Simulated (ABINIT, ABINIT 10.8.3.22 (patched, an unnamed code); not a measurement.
# CaO (Fm-3m): bands and cutoff in G0W0 with ABINIT

What does each rung of G0W0 on CaO (Fm-3m) cost, and what does it buy?

Program: ABINIT 10.8.3.22 (patched build). Level of theory: PBE and many-body steps on it, plane waves. Results are calculated unless marked as measured.

**1. Set-up**

Symmetry: Fm-3m, No. 225, cubic system. The conventional cell has a = 4.807 Å, b = 4.807 Å, c = 4.807 Å, α = 90.00°, β = 90.00°, γ = 90.00°. Ca has 6 O at 2.40 Å nearest. Nearest to O lie 6 Ca at 2.40 Å. Farther neighbours and most contacts between anions are not listed.

The cell and positions are those that the Materials Project relaxed with its own functionals (PBE, PBE+U or r2SCAN), kept fixed.

**2. Empty states on the mesh, 4×4×4 mesh, 98 bands**

This step: ABINIT 10.8.3.22 (patched build); DFT, PBE, plane waves, norm-conserving pseudopotentials.

The sums over transitions need many empty states on a uniform mesh; this step solves for them.

Contents of run.abi:

```
acell 3*1.0 Angstrom
rprim 
  -0.000000000000 2.403555696000 2.403555696000
  2.403555696000 -0.000000000000 2.403555696000
  2.403555696000 2.403555696000 -0.000000000000
ntypat 2
znucl 20 8
natom 2
typat 1 2
xred 
  0.000000000000 0.000000000000 0.000000000000
  0.500000000000 0.500000000000 0.500000000000
pp_dirpath "pseudos"
pseudos "Ca.upf, O.upf"
ecut 36
ngkpt 4 4 4
nshiftk 1
shiftk 0 0 0
kptopt 1
chksymbreak 0
iscf -2
irdden 1
istwfk *1
nband 98
nbdbuf 8
tolwfr 1e-09
nstep 60
prtvol 0
indata_prefix "in"
outdata_prefix "out"
tmpdata_prefix "tmp"
```

Run with:

```sh
abinit run.abi > log
```

Numbers of over 12 decimals in the logs are rounded to 6 here.

Log:

```text
.Version 10.8.3.22 of ABINIT. v10.8.2 released Aug 2026.

 Symmetries : space group Fm -3 m (#225); Bravais cF (face-center cubic)
[... echo of the input left out ...]
== DATASET  1 ==================================================================
-   mpi_nproc: 1, omp_nthreads: -1 (-1 if OMP is not activated)

--- !DatasetInfo
iteration_state: {dtset: 1, }
dimensions: {natom: 2, nkpt: 8, mband: 98, nsppol: 1, nspinor: 1, nspden: 1, mpw: 1964, }
cutoff_energies: {ecut:  36.0, pawecutdg:  -1.0, }
[...]
4.18821    4.18821    4.18821    4.27005    4.27005    4.28286    4.33639    4.33639
   4.33639    4.36491    4.36491    4.36491    4.44859    4.44901    4.44945    4.44994
   4.45043    4.45562
 prteigrs : prtvol=0 or 1, do not print more k-points.

== END DATASET(S) ==============================================================
================================================================================

 -outvars: echo values of variables after computation  --------
            nband          98
             nkpt           8
          spgroup         225
 [... the other variables as echoed above ...]

 Calculation completed.
```

It took 37 s on 1 MPI rank of Arm Neoverse V1, shared host; peak memory 0.08 GiB.

This step gave:

```
gap                                                           : 3.662 eV
k of the valence top                                          : 0, 0, 0
k of the conduction bottom                                    : 0.5, 0.5, 0
least direct gap                                              : 4.035 eV
k points computed                                             : 8
lowest point of the top converged band, above the valence top : 104.9960 eV
```

On this mesh the gap is 3.662 eV.

The density comes from a self-consistent run that is not shown.

**3. Screening, 4×4×4 mesh, 18 bands, screening to 76.2 eV**

The RPA dielectric matrix is built and inverted for each q.

This step: RPA screening on PBE, plane waves, norm-conserving pseudopotentials.

run.abi, as its differences from that of step 2:

```diff
@@ -20,10 +20,11 @@
 chksymbreak 0
-iscf -2
-irdden 1
 istwfk *1
-nband 98
-nbdbuf 8
-tolwfr 1e-09
-nstep 60
-prtvol 0
+occopt 1
+irdwfk 1
+optdriver 3
+nband 18
+ecuteps 2.8
+inclvkb 2
+awtr 1
+symchi 1
 indata_prefix "in"
```

Run with:

```sh
abinit run.abi > log
```

Log:

```text
.Version 10.8.3.22 of ABINIT. v10.8.2 released Aug 2026.

 Symmetries : space group Fm -3 m (#225); Bravais cF (face-center cubic)
[... echo of the input left out ...]
== DATASET  1 ==================================================================
-   mpi_nproc: 1, omp_nthreads: -1 (-1 if OMP is not activated)

--- !DatasetInfo
iteration_state: {dtset: 1, }
dimensions: {natom: 2, nkpt: 8, mband: 18, nsppol: 1, nspinor: 1, nspden: 1, mpw: 1964, }
cutoff_energies: {ecut:  36.0, pawecutdg:  -1.0, }
electrons: {nelect:   1.60000000E+01, charge:   0.00000000E+00, occopt:   1.00000000E+00, tsmear:   1.00000000E-02, }

 SCREENING: Calculation of the susceptibility and dielectric matrices

 Based on a program developped by R.W. Godby, V. Olevano, G. Onida, and L. Reining.
 Incorporated in ABINIT by V. Olevano, G.-M. Rignanese, and M. Torrent.
.Using double precision arithmetic ; gwpc =  8

[... cell and pseudopotentials left out ...]
--------------------------------------------------------------------------------

 ==== K-mesh for the wavefunctions ====
 Number of points in the irreducible wedge :     8
[... list of points left out ...]
 Together with 48 symmetry operations and time-reversal symmetry
 yields    64 points in the full Brillouin Zone.

 ==== Q-mesh for the screening function ====
 Number of points in the irreducible wedge :     8
[... list of points left out ...]
 Together with 48 symmetry operations and time-reversal symmetry
 yields    64 points in the full Brillouin Zone.

 setmesh: FFT mesh size selected  =    24x   24x   24
          total number of points  =        13824

 vcoul_init : cutoff-mode = AUXILIARY_FUNCTION
 q-points for optical limit:   1
     1)      0.000010    0.000020    0.000030

- screening: taking advantage of time-reversal symmetry
- Maximum band index for partially occupied states nbvw = 8
- Remaining bands to be divided among processors   nbcw = 10
- Number of bands treated by each node ~10

 Number of electrons calculated from density =   16.0000; Expected =   16.0000
 average of density, n =  0.085375
 r_s =    1.4088
 omega_plasma =   28.1852 [eV]

 calculating chi0 at frequencies [eV] :
  1    0.000000E+00    0.000000E+00
  2    0.000000E+00    2.818519E+01

--------------------------------------------------------------------------------
  q-point number  1        q = ( 0.000000, 0.000000, 0.000000) [r.l.u.]
--------------------------------------------------------------------------------
[... chi0 elements left out ...]
 For q-point:  0.000010 0.000020 0.000030
  dielectric constant =   3.6453
  dielectric constant without local fields =   3.9301

  Average fulfillment of the sum rule on Im[epsilon] for q-point    1 :     20.95  [%]
[... wings left out ...]
  q-point number  2        q = ( 0.250000, 0.000000, 0.000000) [r.l.u.]
--------------------------------------------------------------------------------
[... chi0 elements left out ...]
  Average fulfillment of the sum rule on Im[epsilon] for q-point    2 :     47.66  [%]

 [... 6 further q-points ...]
```

It took 4.7 s on 1 MPI rank; peak memory 0.12 GiB.

This step gave:

| Item | Value |
| --- | --- |
| ε∞ with local fields, on this mesh, along the program's q direction | 3.645 |
| the same without local fields | 3.930 |
| plasma frequency | 28.19 eV |
| plane waves in the screening matrix | 51 |

Local fields lower ε∞ by 7 %. On a Γ-centred mesh this coarse the value itself is usually too large, while a short band sum pulls it down.

**4. 18 bands, 76.2 eV**

The self-energy is evaluated for the states that the input lists, and the levels follow from it, in one-shot runs by the linearised quasiparticle equation.

This step: G0W0 on PBE, plane waves, norm-conserving pseudopotentials.

run.abi, as its differences from that of step 3:

```diff
@@ -23,8 +23,17 @@
 irdwfk 1
-optdriver 3
+optdriver 4
 nband 18
+gwcalctyp 0
+ecutsigx 36
+symsigma 1
+nkptgw 2
+kptgw 
+  0.0000000000 0.0000000000 0.0000000000
+  0.5000000000 0.5000000000 0.0000000000
+bdgw 
+  6 12
+  7 10
 ecuteps 2.8
-inclvkb 2
-awtr 1
-symchi 1
+irdscr 1
+ppmodel 1
 indata_prefix "in"
```

Run with:

```sh
abinit run.abi > log
```

Log:

```text
.Version 10.8.3.22 of ABINIT. v10.8.2 released Aug 2026.

 Symmetries : space group Fm -3 m (#225); Bravais cF (face-center cubic)
[... echo of the input left out ...]
== DATASET  1 ==================================================================
-   mpi_nproc: 1, omp_nthreads: -1 (-1 if OMP is not activated)

--- !DatasetInfo
iteration_state: {dtset: 1, }
dimensions: {natom: 2, nkpt: 8, mband: 18, nsppol: 1, nspinor: 1, nspden: 1, mpw: 1964, }
cutoff_energies: {ecut:  36.0, pawecutdg:  -1.0, }
electrons: {nelect:   1.60000000E+01, charge:   0.00000000E+00, occopt:   1.00000000E+00, tsmear:   1.00000000E-02, }

 SIGMA: Calculation of the GW corrections

 Based on a program developped by R.W. Godby, V. Olevano, G. Onida, and L. Reining.
 Incorporated in ABINIT by V. Olevano, G.-M. Rignanese, and M. Torrent.
.Using double precision arithmetic ; gwpc =  8

[... cell and pseudopotentials left out ...]
--------------------------------------------------------------------------------

 ==== K-mesh for the wavefunctions ====
 Number of points in the irreducible wedge :     8
[... list of points left out ...]
 Together with 48 symmetry operations and time-reversal symmetry
 yields    64 points in the full Brillouin Zone.

 ==== Q-mesh for screening function ====
 Number of points in the irreducible wedge :     8
[... list of points left out ...]
 Together with 48 symmetry operations and time-reversal symmetry
 yields    64 points in the full Brillouin Zone.

 vcoul_init : cutoff-mode = AUXILIARY_FUNCTION
 q-points for optical limit:   1
     1)      0.000010    0.000020    0.000030
 setmesh: FFT mesh size selected  =    36x   36x   36
          total number of points  =        46656

 Number of electrons calculated from density =   16.0000; Expected =   16.0000
 average of density, n =  0.085375
 r_s =    1.4088
 omega_plasma =   28.1852 [eV]

 === KS Band Gaps ===
  >>>> For spin  1
   Minimum direct gap =   4.0354 [eV], located at k-point      :   0.5000  0.5000  0.0000
   Fundamental gap    =   3.6617 [eV], Top of valence bands at :   0.0000  0.0000  0.0000
                                       Bottom of conduction at :   0.5000  0.5000  0.0000
 SIGMA fundamental parameters:
 PLASMON POLE MODEL  1
 number of plane-waves for SigmaX                 1917
 number of plane-waves for SigmaC and W             51
 number of plane-waves for wavefunctions          1917
 number of bands                                    18
 number of independent spin polarizations            1
 number of spinorial components                      1
 number of k-points in IBZ                           8
 number of q-points in IBZ                           8
 number of symmetry operations                      48
 number of k-points in BZ                           64
 number of q-points in BZ                           64
 number of frequencies for dSigma/dE                 9
 frequency step for dSigma/dE [eV]                0.25
 number of omega for Sigma on real axis              0
 max omega for Sigma on real axis  [eV]           0.00
 zcut for avoiding poles [eV]                     0.10

 EPSILON^-1 parameters (SCR file):
 dimension of the eps^-1 matrix on file             51
 dimension of the eps^-1 matrix used                51
 number of plane-waves for wavefunctions          1917
 number of bands                                    18
 number of q-points in IBZ                           8
 number of frequencies                               2
 number of real frequencies                          1
 number of imag frequencies                          1

 matrix elements of self-energy operator (all in [eV])

 Perturbative Calculation

--- !SelfEnergy_ee
iteration_state: {dtset: 1, }
kpoint     : [   0.000,    0.000,    0.000, ]
spin       : 1
KS_gap     :    4.745
QP_gap     :    6.251
Delta_QP_KS:    1.507
data: !SigmaeeData |
     Band     E0 <VxcDFT>   SigX SigC(E0)      Z dSigC/dE  Sig(E)    E-E0       E
        6   5.095 -19.399 -24.614   4.990   0.790  -0.266 -19.577  -0.178   4.917
        7   5.095 -19.399 -24.614   4.990   0.790  -0.266 -19.577  -0.178   4.917
        8   5.095 -19.399 -24.614   4.990   0.790  -0.266 -19.577  -0.178   4.917
        9   9.840 -10.909  -6.359  -2.993   0.853  -0.172  -9.581   1.328  11.168
       10  11.332 -13.905  -6.986  -3.419   0.843  -0.186 -10.955   2.950  14.282
       11  11.332 -13.905  -6.986  -3.419   0.843  -0.186 -10.955   2.950  14.282
       12  11.332 -13.905  -6.986  -3.419   0.843  -0.186 -10.955   2.950  14.282

--- !SelfEnergy_ee
iteration_state: {dtset: 1, }
kpoint     : [   0.500,    0.500,    0.000, ]
spin       : 1
KS_gap     :    4.035
QP_gap     :    6.495
Delta_QP_KS:    2.459
data: !SigmaeeData |
     Band     E0 <VxcDFT>   SigX SigC(E0)      Z dSigC/dE  Sig(E)    E-E0       E
        7   4.721 -18.930 -24.281   4.935   0.790  -0.265 -19.258  -0.329   4.393
        8   4.721 -18.930 -24.281   4.935   0.790  -0.265 -19.258  -0.329   4.393
        9   8.757 -11.435  -5.853  -3.087   0.854  -0.171  -9.304   2.131  10.888
       10  13.145 -16.134  -8.827  -3.342   0.837  -0.194 -12.813   3.321  16.466

== END DATASET(S) ==============================================================
================================================================================

 -outvars: echo values of variables after computation  --------
           etotal      0.0000000000E+00
            nband          18
             nkpt           8
          spgroup         225
 [... the other variables as echoed above ...]

 Calculation completed.
```

Wall time 3.1 s (1 MPI rank); peak memory 0.14 GiB.

This step gave:

* G0W0 gap on the points computed: 5.971 eV
* starting gap on the mesh: 3.662 eV
* k of the valence top: 0, 0, 0
* k of the conduction bottom: 0.5, 0.5, 0
* Z at the valence top: 0.79
* Z at the conduction bottom: 0.854
* least direct G0W0 gap on the computed points: 6.251 eV

The gap on the mesh goes from 3.66 eV to 5.97 eV, a correction of +2.31 eV.

**5. Screening, 4×4×4 mesh, 41 bands, screening to 141.5 eV**

This step: RPA screening on PBE, plane waves, norm-conserving pseudopotentials.

run.abi, as its differences from that of step 4:

```diff
@@ -23,17 +23,8 @@
 irdwfk 1
-optdriver 4
-nband 18
-gwcalctyp 0
-ecutsigx 36
-symsigma 1
-nkptgw 2
-kptgw 
-  0.0000000000 0.0000000000 0.0000000000
-  0.5000000000 0.5000000000 0.0000000000
-bdgw 
-  6 12
-  7 10
-ecuteps 2.8
-irdscr 1
-ppmodel 1
+optdriver 3
+nband 41
+ecuteps 5.2
+inclvkb 2
+awtr 1
+symchi 1
 indata_prefix "in"
```

Run with:

```sh
abinit run.abi > log
```

Log:

```text
.Version 10.8.3.22 of ABINIT. v10.8.2 released Aug 2026.

 Symmetries : space group Fm -3 m (#225); Bravais cF (face-center cubic)
[... echo of the input left out ...]
== DATASET  1 ==================================================================
-   mpi_nproc: 1, omp_nthreads: -1 (-1 if OMP is not activated)

--- !DatasetInfo
iteration_state: {dtset: 1, }
dimensions: {natom: 2, nkpt: 8, mband: 41, nsppol: 1, nspinor: 1, nspden: 1, mpw: 1964, }
cutoff_energies: {ecut:  36.0, pawecutdg:  -1.0, }
electrons: {nelect:   1.60000000E+01, charge:   0.00000000E+00, occopt:   1.00000000E+00, tsmear:   1.00000000E-02, }

 SCREENING: Calculation of the susceptibility and dielectric matrices

 Based on a program developped by R.W. Godby, V. Olevano, G. Onida, and L. Reining.
 Incorporated in ABINIT by V. Olevano, G.-M. Rignanese, and M. Torrent.
.Using double precision arithmetic ; gwpc =  8

[... cell and pseudopotentials left out ...]
--------------------------------------------------------------------------------

 ==== K-mesh for the wavefunctions ====
 Number of points in the irreducible wedge :     8
[... list of points left out ...]
 Together with 48 symmetry operations and time-reversal symmetry
 yields    64 points in the full Brillouin Zone.

 ==== Q-mesh for the screening function ====
 Number of points in the irreducible wedge :     8
[... list of points left out ...]
 Together with 48 symmetry operations and time-reversal symmetry
 yields    64 points in the full Brillouin Zone.

 setmesh: FFT mesh size selected  =    24x   24x   24
          total number of points  =        13824

 vcoul_init : cutoff-mode = AUXILIARY_FUNCTION
 q-points for optical limit:   1
     1)      0.000010    0.000020    0.000030

- screening: taking advantage of time-reversal symmetry
- Maximum band index for partially occupied states nbvw = 8
- Remaining bands to be divided among processors   nbcw = 33
- Number of bands treated by each node ~33

 Number of electrons calculated from density =   16.0000; Expected =   16.0000
 average of density, n =  0.085375
 r_s =    1.4088
 omega_plasma =   28.1852 [eV]

 calculating chi0 at frequencies [eV] :
  1    0.000000E+00    0.000000E+00
  2    0.000000E+00    2.818519E+01

--------------------------------------------------------------------------------
  q-point number  1        q = ( 0.000000, 0.000000, 0.000000) [r.l.u.]
--------------------------------------------------------------------------------
[... chi0 elements left out ...]
 For q-point:  0.000010 0.000020 0.000030
  dielectric constant =   3.6766
  dielectric constant without local fields =   4.0276

  Average fulfillment of the sum rule on Im[epsilon] for q-point    1 :     47.75  [%]
[... wings left out ...]
  q-point number  2        q = ( 0.250000, 0.000000, 0.000000) [r.l.u.]
--------------------------------------------------------------------------------
[... chi0 elements left out ...]
  Average fulfillment of the sum rule on Im[epsilon] for q-point    2 :     66.02  [%]

 [... 6 further q-points ...]
```

Wall time 12 s (1 MPI rank); peak memory 0.14 GiB.

Numbers from this step:

```
ε∞ with local fields, on this mesh, along the program's q direction : 3.677
the same without local fields                                       : 4.028
plasma frequency                                                    : 28.19 eV
plane waves in the screening matrix                                 : 113
```

[end of part 1 of 2]

[Paths, hosts, dates, memory and timing lines, banners, echoed tables and standing remarks are left out of the program output.]

[Logs are printed without paths, hosts, clocks, repeated set-up lines and the standing remarks that a program may print on its own settings, such as how far it seeks lower states.]

[Runs of the session that timed out or met a known fault of the program may be left out.]

[Hosts, paths, dates, database ids (printed as entryN), source tags and the programs' standing remarks are cut or masked in the printed files.]

[G0W0 gaps are taken among the corrected bands and points alone; a level outside them can change the order at an edge.]

[Where the unnamed code stands beside ABINIT at settings called matched, ABINIT's density can come from a denser mesh and the files from another edition; pairs whose starting gaps differed by over 0.03 eV were left out, so agreement reads better than it is.]
